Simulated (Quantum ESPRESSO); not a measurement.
# λ and ρ(T) of ZrN (Fm-3m) from pw.x, ph.x and EPW

Wanted: λ, Tc and ρ(T) of ZrN (Fm-3m) from Quantum ESPRESSO and EPW.

Main program and level: Quantum ESPRESSO 7.5; DFT PBE, scalar-relativistic, plane waves, PseudoDojo 0.4.1 norm-conserving pseudopotentials.

**1. Starting point**

Symmetry: Fm-3m, No. 225, cubic system. Conventional cell: a = 4.600 Å, b = 4.600 Å, c = 4.600 Å, α = 90.00°, β = 90.00°, γ = 90.00°. Zr has 6 N at 2.30 Å nearest. Nearest to N lie 6 Zr at 2.30 Å. Farther neighbours and most contacts between anions are not listed.

**2. Relaxation**

The cell is relaxed under the functional used for all that follows.

The input, relax.in:

```
&control
   calculation = 'vc-relax'
   prefix = 'x'
   outdir = './tmp'
   pseudo_dir = './pseudo'
   tprnfor = .true.
   tstress = .true.
   etot_conv_thr = 1.0d-05
   forc_conv_thr = 4.0d-04
/
&system
   ibrav = 0
   nat = 2
   ntyp = 2
   ecutwfc = 84.0
   occupations = 'smearing'
   smearing = 'mv'
   degauss = 0.02
/
&electrons
   conv_thr = 1.0d-11
/
&ions
/
&cell
   press_conv_thr = 0.4
/
ATOMIC_SPECIES
 Zr     91.2240  Zr.upf
 N      14.0070  N.upf
CELL_PARAMETERS angstrom
     0.000000000    2.300000000    2.300000000
     2.300000000    0.000000000    2.300000000
     2.300000000    2.300000000    0.000000000
ATOMIC_POSITIONS crystal
 Zr     0.500000000   0.500000000   0.500000000
 N      0.000000000   0.000000000   0.000000000
K_POINTS automatic
 9 9 9 0 0 0
```

Launch:

```sh
$ OMP_NUM_THREADS=1 mpirun -n 8 pw.x -nk 8 -in relax.in > relax.out
```

The program printed:

```text
Program PWSCF v.7.5

     This program is part of the open-source Quantum ESPRESSO suite
     for quantum simulation of materials; please cite
         "P. Giannozzi et al., J. Phys.:Condens. Matter 21 395502 (2009);
         "P. Giannozzi et al., J. Phys.:Condens. Matter 29 465901 (2017);
         "P. Giannozzi et al., J. Chem. Phys. 152 154105 (2020);
     in publications or presentations arising from this work. More details at

     Message from routine setup:
     using ibrav=0 with symmetry is DISCOURAGED, use correct ibrav instead

     G-vector sticks info
     --------------------
     sticks:   dense  smooth     PW     G-vecs:    dense   smooth      PW
     Sum         871     871    253                16961    16961    2741

     Using Slab Decomposition

     bravais-lattice index     =            0
     lattice parameter (alat)  =       6.1467  a.u.
     unit-cell volume          =     164.2140 (a.u.)^3
     number of atoms/cell      =            2
     number of atomic types    =            2
     number of electrons       =        17.00
     number of Kohn-Sham states=           13
     kinetic-energy cutoff     =      84.0000  Ry
     charge density cutoff     =     336.0000  Ry
     scf convergence threshold =      1.0E-11
     mixing beta               =       0.7000
     number of iterations used =            8  plain     mixing
     energy convergence thresh.=      1.0E-05
     force convergence thresh. =      4.0E-04
     press convergence thresh. =      4.0E-01
     Exchange-correlation= PBE
                           (   1   4   3   4   0   0   0)
     nstep                     =           50

     celldm(1)=   6.146696  celldm(2)=   0.000000  celldm(3)=   0.000000
     celldm(4)=   0.000000  celldm(5)=   0.000000  celldm(6)=   0.000000

     crystal axes: (cart. coord. in units of alat)
               a(1) = (   0.000000   0.707107   0.707107 )
               a(2) = (   0.707107   0.000000   0.707107 )
               a(3) = (   0.707107   0.707107   0.000000 )
[...]
estimated scf accuracy    <       0.00000191 Ry
     estimated scf accuracy    <       0.00000031 Ry
     estimated scf accuracy    <       0.00000011 Ry
     estimated scf accuracy    <       0.00000002 Ry
     estimated scf accuracy    <          5.6E-10 Ry
     estimated scf accuracy    <          3.5E-11 Ry
     File ./tmp/x.bfgs deleted, as requested
     number of Kohn-Sham states=           13
     number of k points=    35  Marzari-Vanderbilt smearing, width (Ry)=  0.0200
     estimated scf accuracy    <       0.58463066 Ry
     estimated scf accuracy    <       1.56791558 Ry
     estimated scf accuracy    <       0.00492733 Ry
     estimated scf accuracy    <       0.00393259 Ry
     estimated scf accuracy    <       0.00152075 Ry
     estimated scf accuracy    <       0.00000184 Ry
     estimated scf accuracy    <       0.00000123 Ry
     estimated scf accuracy    <       0.00000226 Ry
     estimated scf accuracy    <          3.9E-10 Ry
     estimated scf accuracy    <          9.0E-09 Ry
     estimated scf accuracy    <          3.5E-11 Ry
     the Fermi energy is    17.6609 ev
!    total energy              =    -122.24734041 Ry
     estimated scf accuracy    <          9.4E-14 Ry
     convergence has been achieved in  12 iterations
          total   stress  (Ry/bohr**3)                   (kbar)     P=       -0.01
   JOB DONE.
```

Wall time 11 s (8 MPI ranks of Arm Neoverse V2, shared host).

This step gave:

```
free energy     : -1663.2598 eV
pressure        : -0.001 GPa
volume per atom : 12.13 Å³/atom
```

The volume ends at 12.13 Å³ an atom, -0.3 % from the start.

**3. Ground state**

Linear response needs a tightly converged ground state.

The input, scf.in:

```
&control
   calculation = 'scf'
   prefix = 'x'
   outdir = './tmp'
   pseudo_dir = './pseudo'
   tprnfor = .true.
   tstress = .true.
/
&system
   ibrav = 0
   nat = 2
   ntyp = 2
   ecutwfc = 84.0
   occupations = 'smearing'
   smearing = 'mv'
   degauss = 0.02
/
&electrons
   conv_thr = 1.0d-12
/
ATOMIC_SPECIES
 Zr     91.2240  Zr.upf
 N      14.0070  N.upf
CELL_PARAMETERS angstrom
     0.000000000    2.297931100    2.297931100
     2.297931100    0.000000000    2.297931100
     2.297931100    2.297931100    0.000000000
ATOMIC_POSITIONS crystal
 Zr     0.500000000   0.500000000   0.500000000
 N      0.000000000   0.000000000   0.000000000
K_POINTS automatic
 9 9 9 0 0 0
```

Launch:

```sh
$ OMP_NUM_THREADS=1 mpirun -n 8 pw.x -nk 8 -in scf.in > scf.out
```

The program printed:

```text
[banner, memory and clock lines left out]
[...]
number of Kohn-Sham states=           13
     number of k points=    35  Marzari-Vanderbilt smearing, width (Ry)=  0.0200
     estimated scf accuracy    <       0.59227888 Ry
     estimated scf accuracy    <       1.59263420 Ry
     estimated scf accuracy    <       0.00558613 Ry
     estimated scf accuracy    <       0.00459854 Ry
     estimated scf accuracy    <       0.00331650 Ry
     estimated scf accuracy    <       0.00066662 Ry
     estimated scf accuracy    <       0.00000823 Ry
     estimated scf accuracy    <       0.00000182 Ry
     estimated scf accuracy    <       0.00000041 Ry
     estimated scf accuracy    <       0.00000015 Ry
     estimated scf accuracy    <       0.00000003 Ry
     estimated scf accuracy    <          8.9E-10 Ry
     estimated scf accuracy    <          1.0E-10 Ry
     estimated scf accuracy    <          9.3E-12 Ry
     estimated scf accuracy    <          5.4E-12 Ry
     the Fermi energy is    17.6609 ev
!    total energy              =    -122.24734041 Ry
     estimated scf accuracy    <          1.2E-13 Ry
     convergence has been achieved in  16 iterations
          total   stress  (Ry/bohr**3)                   (kbar)     P=       -0.02
```

Wall time 4.3 s (8 MPI ranks); 33 s of CPU time.

Numbers from this step:

* Fermi energy: 17.66 eV
* pressure: -0.002 GPa

The Fermi level lies at 17.66 eV and the pressure is -0.002 GPa.

[end of part 1 of 4]

[The logs of pw.x and epw.x are selected lines.]

[Logs are printed without paths, hosts, clocks, repeated set-up lines and the standing remarks that a program may print on its own settings, such as how far it seeks lower states.]

[Hosts, paths, dates, database ids (printed as entryN), source tags and the programs' standing remarks are cut or masked in the printed files.]
